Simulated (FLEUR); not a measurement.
Computed results, one entry a study.

```json
{"subject": "EuZn: parallel and opposed starts", "lattice_ang": [[3.808, 0.0, 0.0], [0.0, 7.616, 0.0], [0.0, 3.808, 3.808]], "atoms": [["Eu", 0.0, 0.0, 0.0], ["Eu", 0.0, 0.5, 0.0], ["Zn", 0.5, 0.0, 0.5], ["Zn", 0.5, 0.5, 0.5]], "method": "PBE with U = 6.7 eV, J = 0.7 eV on Eu f; all-electron FLAPW, Dirac cores, scalar-relativistic bands (and 1 further level or step)", "program": "FLEUR MaX-R8.1", "settings_of_one_run": "kmax 3.6 1/bohr, gmax 10.8 1/bohr, muffin tin radii Eu: 2.8, Zn: 2.8 bohr, lmax Eu: [10, 8], Zn: [10, 8], hist occupations, smearing width 0.03 eV, mixer Anderson, mixing 0.05, max iterations 130, stop 0.0001 me/bohr³, collinear spin, 6×3×6 k-mesh, double counting FLL, mesh matched on, seeded occupations whole cubic f orbitals, Hund's first rule, starting moments 7 -7 0 0 μB", "cost": "4 runs, 12 min in all on 2 MPI ranks of Arm Neoverse V1, shared host (the runs of this entry)", "notes": "Only 3 starts were tried; other patterns of signs, canted and longer-period orders were not.", "results": {"lowest_state_found": "antiferromagnetic (initial antiferro q=(0,1/2,1/2) +-)", "largest_site_spin_moment": "7.00 μB", "next_finished_state": "antiferromagnetic, 15.5 meV a seeded atom higher", "orbital_moment_on_the_atom_of_largest_spin_along_its_spin_spin_orbit_run": "-0.0219 μB", "spin_plus_orbital_moment": "Eu 6.97 μB"}}
```

[Logs and program files are shortened in this print: banners, set-up blocks, solver, clock and traceback lines can be left out without a mark of their own.]

[Logs are printed without paths, hosts, clocks, repeated set-up lines and the standing remarks that a program may print on its own settings, such as how far it seeks lower states.]

[Hosts, paths, dates, database ids (printed as entryN), source tags and the programs' standing remarks are cut or masked in the printed files.]

[Where a cell is said to come from a database of computed structures, the database is the Materials Project.]
